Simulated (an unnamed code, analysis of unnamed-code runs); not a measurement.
# Does V_In go to the (100) surface of InS?

Question: does neutral V_In prefer the (100) surface of InS or the inside, and by how much? The same defect is put at one site in each of several layers from the top towards the middle of one slab. Model: a cell of 48 host atoms with 1 In taken out.

Main program and level: unnamed code; plane-wave PAW DFT, PBEsol; a slab with vacuum, neutral defects.

## 1. Starting point

The cell holds 47 atoms: 23 In and 24 S. Its edges and angles: a = 9.414 Å, b = 10.651 Å, c = 23.000 Å, α = 90.0°, β = 90.0°, γ = 90.0°. It derives from InS (space group Pnnm), repeated 2×1×1. Vacuum lies along c. Nearest the centre at fractional (0.491, 0.871, 0.688): S47 at 2.38 Å, S21 at 2.60 Å, In34 at 2.77 Å, S45 at 2.96 Å, In33 at 3.48 Å, In8 at 3.55 Å, S43 at 3.98 Å, S44 at 4.08 Å.

As a file:

```xyz
47
Lattice="9.4139 0.0000 0.0000 0.0000 10.6511 0.0000 0.0000 0.0000 23.0000" Properties=species:S:1:pos:R:3
In    2.4486    3.9523    7.1668
In    2.2680    6.7157    7.1671
In    0.6275    1.2445    8.3722
In    4.0848    9.4257    8.3731
In    2.9985    4.0713   10.6704
In    1.7158    6.5972   10.6700
In    0.6442    1.2713   12.3094
In    4.0695    9.3976   12.3093
In    2.9811    4.0984   14.6076
In    1.7339    6.5694   14.6070
In    0.0927    1.3905   15.8128
S     2.1206    1.7094    6.4495
S     2.5937    8.9590    6.4492
S     4.5883    3.6894    8.6129
S     0.1274    6.9789    8.6123
S     2.2448    1.6585   10.4170
S     2.4684    9.0105   10.4172
S     4.5985    3.6842   12.5637
S     0.1156    6.9835   12.5632
S     2.2328    1.6527   14.3675
S     2.4798    9.0155   14.3668
S     4.4708    3.6323   16.5328
S     0.2421    7.0354   16.5309
In    7.1545    3.9531    7.1674
In    6.9731    6.7164    7.1664
In    5.3365    1.2434    8.3735
In    8.7936    9.4247    8.3726
In    7.7064    4.0722   10.6698
In    6.4220    6.5973   10.6697
In    5.3531    1.2717   12.3106
In    8.7756    9.3962   12.3106
In    7.6898    4.1004   14.6071
In    6.4377    6.5690   14.6071
In    4.8003    1.3901   15.8145
In    9.3282    9.2781   15.8127
S     6.8291    1.7094    6.4506
S     7.3012    8.9592    6.4493
S     9.2950    3.6905    8.6126
S     4.8330    6.9795    8.6121
S     6.9532    1.6589   10.4179
S     7.1760    9.0100   10.4171
S     9.3061    3.6848   12.5631
S     4.8218    6.9844   12.5626
S     6.9409    1.6544   14.3692
S     7.1867    9.0148   14.3686
S     9.1807    3.6335   16.5313
S     4.9443    7.0339   16.5294
```

The cell's shortest repeat is 9.4 Å.

## 2. The clean slab

The slab is cut stoichiometric, symmetric and without a dipole, at the in-plane lattice of the database's bulk structure, and all its atoms relax. Miller indices refer to pymatgen's conventional standard cell, whose axes can be ordered otherwise than in the space-group symbol.

slab/input.yaml reads:

```yaml
crystal:
  lattice:
    - [4.706971, 0.0, 0.0]
    - [0.0, 10.651148, 0.0]
    - [0.0, 0.0, 23.0]
  atoms:
    - { symbol: In, position: [0.6257491, 0.3806566, 0.285058] }
    - { symbol: In, position: [0.3742509, 0.6193434, 0.285058] }
    - { symbol: In, position: [0.1257491, 0.1193434, 0.3710348] }
    - { symbol: In, position: [0.8742509, 0.8806566, 0.3710348] }
    - { symbol: In, position: [0.6257491, 0.3806566, 0.4570116] }
    - { symbol: In, position: [0.3742509, 0.6193434, 0.4570116] }
    - { symbol: In, position: [0.1257491, 0.1193434, 0.5429884] }
    - { symbol: In, position: [0.8742509, 0.8806566, 0.5429884] }
    - { symbol: In, position: [0.6257491, 0.3806566, 0.6289652] }
    - { symbol: In, position: [0.3742509, 0.6193434, 0.6289652] }
    - { symbol: In, position: [0.1257491, 0.1193434, 0.714942] }
    - { symbol: In, position: [0.8742509, 0.8806566, 0.714942] }
    - { symbol: S, position: [0.4612906, 0.1549786, 0.285058] }
    - { symbol: S, position: [0.5387094, 0.8450214, 0.285058] }
    - { symbol: S, position: [0.9612906, 0.3450214, 0.3710348] }
    - { symbol: S, position: [0.0387094, 0.6549786, 0.3710348] }
    - { symbol: S, position: [0.4612906, 0.1549786, 0.4570116] }
    - { symbol: S, position: [0.5387094, 0.8450214, 0.4570116] }
    - { symbol: S, position: [0.9612906, 0.3450214, 0.5429884] }
    - { symbol: S, position: [0.0387094, 0.6549786, 0.5429884] }
    - { symbol: S, position: [0.4612906, 0.1549786, 0.6289652] }
    - { symbol: S, position: [0.5387094, 0.8450214, 0.6289652] }
    - { symbol: S, position: [0.9612906, 0.3450214, 0.714942] }
    - { symbol: S, position: [0.0387094, 0.6549786, 0.714942] }
basis:
  ecutwfc: 420
  xc_grid: 2
hamiltonian:
  xc: pbesol
  pseudopotentials: { kind: paw, paw: { folder: soft_1 }, xc_functional: pbe }
kpoints:
  mp_grid: { grid: [2, 1, 1] }
scf:
  occupations: { method: fermi_dirac, width: 0.01 }
  max_iter: 80
relax:
  f_tol: 0.01
  max_steps: 100
  random_displacement: { amplitude: 0.03, seed: 2520 }
output:
  forces: true
  eigenvalues: true
```

Launch:

```bash
> dft run input.yaml --threads 32 --pin off --max-ram 84787MiB --backend cuda --events-out ev --progress --plain --runs-dir out --max-vram 78GiB
```

Numbers of over 12 decimals in the logs are rounded to 6 here.

Output:

```text
[...]
Engine: dft, aarch64-unknown-linux-gnu
[...]
Pseudopotential: In, paw, valence charge 13, recommended cutoff 420 eV (normal), soft_1/In.paw
Pseudopotential: S, paw, valence charge 6, recommended cutoff 420 eV (normal), soft_1/S.paw
Functional definition: PBEsol
[...]
Crystal: 24 atoms, lattice volume = 1153.097 Å³
Basis set: ecut = 420 eV, 22513 PW (Γ), exchange–correlation on 64×144×320 points (8 copies of the dense FFT grid, shifted against one another)
Bands: 138, of which v1, the nominal top of the filled ones, is band 114 counted from 1 (113 counted from 0)
[...]
k-points: 2
[...]
Functional: x = pbesol(κ = 0.804, μ = 0.123457), c = pbesol(β = 0.046)
[...]
preconditioner: auto → Resta (q_TF=auto, 2.082 Å⁻¹)  ε∞=2.6  [insulator: Δε(μ)=1.286 eV  Ē_g=12.992 eV  σ=0.010 eV  W_gap=1.00  n_scr=182 (ndim 8)  ℏωp=16.5 eV  f_vac=0.442  D(μ)=0.00/eV (n_scr^D=0)   [...]
SCF iter   2: F=—  HF=-76933.572448 eV  |F-HF|=—  |Δ(HF+E_count)|=   3.74e-2  Δρ=2.00e-3  dr2=4.30e-2  ethr=7.89e-5  ⟨swp⟩=3.0  Hψ=484  notcnv=0  defer=38
[...]
SCF iter   6: F=-76933.564848 eV  HF=-76933.564850 eV  |F-HF|=1.86e-6  |Δ(HF+E_count)|=   5.08e-7  Δρ=3.50e-5  dr2=2.15e-5  ethr=4.39e-8  ⟨swp⟩=13.0  Hψ=1620  notcnv=0
SCF 2 converged in 6 iterations: F = -76933.564848 eV  dr2 = 2.15e-5
[...]
SCF 7 converged in 6 iterations: F = -76934.682184 eV  dr2 = 2.64e-8
relax step   7: F+E_penalty+E_count = -76934.68218438 eV  Δ(F+E_penalty+E_count) = -4.305e-4 eV  max|allowed force component| = 6.249e-3 eV/Å  Δτ_max = 0.0058 Å  (6 SCF iters, accepted)
SCF converged after 6 iterations
[...]
--- Relaxed structure (7 steps of the walk, 7 accepted, 0 SCFs on fresh bases) ---
[...]
```

Run time: 5.6 s. Hardware: 1 × NVIDIA GB200 with 32 threads of Arm Neoverse V2, shared host; peak memory 1.3 GiB; 13 s of CPU time.

The steps of the relaxation:

```tsv
step	energy less that of the first step (eV)	largest force component (eV/Å)
1	0.0000	1.7056
2	-1.1259	0.6464
3	-1.7643	0.4078
4	-2.1067	0.2234
5	-2.2367	0.0567
6	-2.2428	0.0123
7	-2.2432	0.0062
```

The atoms that moved most (Å, from the sites as typed, ahead of the random displacement, the mean shift of all atoms taken out):

```tsv
atom	dx	dy	dz	length
In2	0.466	0.155	0.568	0.751
In11	-0.466	0.155	-0.568	0.751
In1	-0.466	-0.155	0.568	0.751
In12	0.466	-0.155	-0.568	0.751
In7	0.008	0.031	-0.125	0.129
In8	-0.008	-0.031	-0.125	0.129
In5	0.008	-0.031	0.125	0.129
In6	-0.008	0.031	0.125	0.129
```

The relaxed structure:

```
In S
1.0
     4.70697    0.00000    0.00000
     0.00000   10.65115    0.00000
     0.00000    0.00000   23.00000
In S
12 12
Direct
  0.52753 0.36691 0.30935
  0.47403 0.63474 0.30934
  0.13072 0.11811 0.36551
  0.87081 0.88355 0.36552
  0.62827 0.37860 0.46202
  0.37324 0.62305 0.46201
  0.12825 0.12305 0.53712
  0.87324 0.87859 0.53713
  0.63069 0.38353 0.63363
  0.37080 0.61810 0.63363
  0.02750 0.13472 0.68980
  0.97399 0.86690 0.68980
  0.46919 0.14870 0.28343
  0.53238 0.85297 0.28343
  0.98232 0.35006 0.37332
  0.01924 0.65160 0.37331
  0.47923 0.14933 0.45469
  0.52228 0.85231 0.45469
  0.97921 0.35231 0.54446
  0.02229 0.64933 0.54445
  0.48228 0.15158 0.62583
  0.51921 0.85004 0.62583
  0.96914 0.35294 0.71572
  0.03235 0.64868 0.71572
```

With the common shift taken out, atoms move by up to 0.75 Å from the bulk-cut sites, and by up to 0.57 Å along the normal.

On a dense mesh the slab's energy differs by 59 meV an atom, so the supercells take one more k-point along each vector.

## 3. Does the supercell reconstruct?

The clean supercell is relaxed from displaced atoms, since a reconstruction that only the larger cell allows would otherwise be counted to the defect.

pristine.relax/input.yaml reads:

```yaml
crystal:
  lattice:
    - [9.413942, 0.0, 0.0]
    - [0.0, 10.651148, 0.0]
    - [0.0, 0.0, 23.0]
  atoms:
    - { symbol: In, position: [0.26376583, 0.36691351, 0.30934535] }
    - { symbol: In, position: [0.23701541, 0.63474475, 0.30933962] }
    - { symbol: In, position: [0.06536024, 0.1181068, 0.36551433] }
    - { symbol: In, position: [0.43540497, 0.88355205, 0.36552111] }
[... 38 atom lines left out ...]
    - { symbol: S, position: [0.98960554, 0.35231264, 0.5444579] }
    - { symbol: S, position: [0.51114618, 0.64932549, 0.5444542] }
    - { symbol: S, position: [0.74114039, 0.15158129, 0.62582586] }
    - { symbol: S, position: [0.7596058, 0.85004356, 0.62582837] }
    - { symbol: S, position: [0.98456826, 0.35293648, 0.71572069] }
    - { symbol: S, position: [0.5161765, 0.64868007, 0.71571931] }
basis:
  ecutwfc: 420
  xc_grid: 2
hamiltonian:
  xc: pbesol
  pseudopotentials: { kind: paw, paw: { folder: soft_1 }, xc_functional: pbe }
kpoints:
  mp_grid: { grid: [2, 2, 1] }
scf:
  occupations: { method: fermi_dirac, width: 0.01 }
  max_iter: 80
output:
  forces: true
relax:
  f_tol: 0.015
  max_steps: 80
  random_displacement: { amplitude: 0.05, seed: 2529 }
```

Output:

```text
[...]
Crystal: 48 atoms, lattice volume = 2306.194 Å³
Basis set: ecut = 420 eV, 45061 PW (Γ), exchange–correlation on 128×144×320 points (8 copies of the dense FFT grid, shifted against one another)
Bands: 276, of which v1, the nominal top of the filled ones, is band 228 counted from 1 (227 counted from 0)
[...]
k-points: 4
[...]
SCF iter   2: F=—  HF=-153866.362992 eV  |F-HF|=—  |Δ(HF+E_count)|=   1.87e-1  Δρ=2.66e-3  dr2=1.23e-1  ethr=1.78e-4  ⟨swp⟩=3.0  Hψ=1330  notcnv=0  defer=166
[...]
SCF iter   7: F=-153866.339867 eV  HF=-153866.339870 eV  |F-HF|=3.09e-6  |Δ(HF+E_count)|=   9.74e-6  Δρ=1.63e-5  dr2=1.09e-5  ethr=9.85e-9  ⟨swp⟩=4.0  Hψ=3840  notcnv=0
SCF 2 converged in 7 iterations: F = -153866.339867 eV  dr2 = 1.09e-5
[...]
SCF 6 converged in 7 iterations: F = -153866.803784 eV  dr2 = 5.14e-8
[...]
relax step   6: F+E_penalty+E_count = -153866.80378376 eV  Δ(F+E_penalty+E_count) = -5.527e-4 eV  max|allowed force component| = 4.692e-3 eV/Å  Δτ_max = 0.0146 Å  (7 SCF iters, accepted)
SCF converged after 7 iterations
[...]
--- Relaxed structure (6 steps of the walk, 6 accepted, 0 SCFs on fresh bases) ---
[...]
```

Wall time 7.6 s (1 × NVIDIA GB200 with 32 threads); peak memory 1.4 GiB.

Atoms end at most 0.17 Å from the small cell's positions, with the small cell's period kept: the change of k-points moves them, and the defects are built on these positions.

## 4. The defect, layer by layer

Each layer's defect is relaxed from random displacements, at more than one total moment, because the electrons or holes left behind may pair or not. Layer 1 is shown in full.

layer1_M1.relax/input.yaml reads:

```yaml
crystal:
  lattice:
    - [9.413942, 0.0, 0.0]
    - [0.0, 10.651148, 0.0]
    - [0.0, 0.0, 23.0]
  atoms:
    - { symbol: In, position: [0.26009837, 0.37106366, 0.3116005] }
    - { symbol: In, position: [0.24091586, 0.6305165, 0.31161505] }
    - { symbol: In, position: [0.06665799, 0.1168425, 0.36401038] }
    - { symbol: In, position: [0.43390657, 0.88494756, 0.36404676] }
    - { symbol: In, position: [0.31851729, 0.38223699, 0.46393225] }
    - { symbol: In, position: [0.18226125, 0.61939019, 0.46391507] }
    - { symbol: In, position: [0.0684298, 0.11935523, 0.53519138] }
    - { symbol: In, position: [0.43228493, 0.88230755, 0.53518783] }
    - { symbol: In, position: [0.31667146, 0.3847869, 0.63511328] }
    - { symbol: In, position: [0.18418801, 0.61677908, 0.63508877] }
    - { symbol: In, position: [0.00984917, 0.1305466, 0.68751093] }
    - { symbol: S, position: [0.22525779, 0.16048635, 0.28041413] }
    - { symbol: S, position: [0.2755176, 0.84113146, 0.28039902] }
    - { symbol: S, position: [0.48739705, 0.34638737, 0.3744753] }
    - { symbol: S, position: [0.01353646, 0.65522397, 0.37444667] }
    - { symbol: S, position: [0.23844994, 0.15571218, 0.45291286] }
    - { symbol: S, position: [0.26221169, 0.84596421, 0.45292319] }
    - { symbol: S, position: [0.4884781, 0.34589815, 0.54624794] }
    - { symbol: S, position: [0.01228328, 0.6556615, 0.54622824] }
    - { symbol: S, position: [0.23718225, 0.15516307, 0.6246744] }
    - { symbol: S, position: [0.26341979, 0.84643814, 0.62464377] }
    - { symbol: S, position: [0.47491269, 0.34102481, 0.71881916] }
    - { symbol: S, position: [0.02571381, 0.66053116, 0.71873526] }
    - { symbol: In, position: [0.75999239, 0.37113873, 0.31162684] }
    - { symbol: In, position: [0.74071994, 0.63058032, 0.31158173] }
    - { symbol: In, position: [0.56687538, 0.11673698, 0.36406687] }
    - { symbol: In, position: [0.93410609, 0.8848559, 0.36402435] }
    - { symbol: In, position: [0.81861426, 0.38232478, 0.46390351] }
    - { symbol: In, position: [0.68218034, 0.61939784, 0.46390031] }
    - { symbol: In, position: [0.56863805, 0.11939235, 0.53524509] }
    - { symbol: In, position: [0.93219095, 0.88217465, 0.5352419] }
    - { symbol: In, position: [0.81685274, 0.38497471, 0.63509109] }
    - { symbol: In, position: [0.68385072, 0.61674193, 0.63508946] }
    - { symbol: In, position: [0.50991029, 0.13050719, 0.68758649] }
    - { symbol: In, position: [0.9908872, 0.87108989, 0.68750781] }
    - { symbol: S, position: [0.72542768, 0.16048775, 0.28046167] }
    - { symbol: S, position: [0.77557584, 0.84115264, 0.28040332] }
    - { symbol: S, position: [0.98736459, 0.34649035, 0.37446153] }
    - { symbol: S, position: [0.51339132, 0.65528582, 0.37443887] }
    - { symbol: S, position: [0.73861123, 0.15575261, 0.45295066] }
    - { symbol: S, position: [0.76227154, 0.84592203, 0.45291711] }
    - { symbol: S, position: [0.98853985, 0.34595686, 0.54622201] }
    - { symbol: S, position: [0.51220179, 0.65573908, 0.54619929] }
    - { symbol: S, position: [0.73730238, 0.15532207, 0.62474882] }
    - { symbol: S, position: [0.76341094, 0.84636967, 0.62472287] }
    - { symbol: S, position: [0.97522618, 0.34113505, 0.71875077] }
    - { symbol: S, position: [0.52521461, 0.66039302, 0.71867145] }
basis:
  ecutwfc: 420
  xc_grid: 2
hamiltonian:
  xc: pbesol
  pseudopotentials: { kind: paw, paw: { folder: soft_1 }, xc_functional: pbe }
kpoints:
  mp_grid: { grid: [2, 2, 1] }
magnetization:
  spin_polarized: true
  initial_magnetization: 1
  spin_locking: { lock_magnetization: hard }
scf:
  occupations: { method: fermi_dirac, width: 0.01 }
  max_iter: 80
output:
  forces: true
relax:
  f_tol: 0.03
  max_steps: 90
  random_displacement: { amplitude: 0.05, seed: 2521 }
```

Output:

```text
[...]
Crystal: 47 atoms, lattice volume = 2306.194 Å³
Basis set: ecut = 420 eV, 45061 PW (Γ), exchange–correlation on 128×144×320 points (8 copies of the dense FFT grid, shifted against one another)
Bands: 269, of which v1, the nominal top of the filled ones, is band 222 counted from 1 (221 counted from 0)
[...]
k-points: 4
[...]
spin=Collinear: Resta preconditioning applied to the charge; magnetization (m = ρ↑ − ρ↓) channel mixes plain (no charge-response kernel on spin).
[...]
SCF 7 converged in 8 iterations: F = -148339.239060 eV  dr2 = 5.59e-7
[...]
relax step   8: F+E_penalty+E_count = -148339.51357411 eV  Δ(F+E_penalty+E_count) = -1.649e-1 eV  max|allowed force component| = 7.117e-1 eV/Å  Δτ_max = 0.0945 Å  (11 SCF iters, accepted)
[...]
relax step  11: F+E_penalty+E_count = -148339.61950093 eV  Δ(F+E_penalty+E_count) = -3.597e-2 eV  max|allowed force component| = 1.607e-1 eV/Å  Δτ_max = 0.2000 Å  (7 SCF iters, dr2 threshold 1.00e-4 e [...]
[...]
relax step  17: F+E_penalty+E_count = -148339.88688684 eV  Δ(F+E_penalty+E_count) = -2.637e-2 eV  max|allowed force component| = 6.922e-2 eV/Å  Δτ_max = 0.0635 Å  (7 SCF iters, dr2 threshold 2.02e-5 e [...]
[...]
SCF 19 converged in 8 iterations: F = -148339.892330 eV  dr2 = 5.57e-8
[...]
--- Relaxed structure (19 steps of the walk, 18 accepted, 0 SCFs on fresh bases) ---
[...]
```

The job ended after 33 s (1 × NVIDIA GB200 with 32 threads; peak memory 1.7 GiB).

[end of part 1 of 2]

[Logs are printed without paths, hosts, clocks, repeated set-up lines and the standing remarks that a program may print on its own settings, such as how far it seeks lower states.]

[Hosts, paths, dates, database ids (printed as entryN), source tags and the programs' standing remarks are cut or masked in the printed files.]

[Maps of the electrostatic potential energy from the unnamed code leave out the sawtooth potential of an applied field or a dipole correction, so their vacuum need not be flat.]
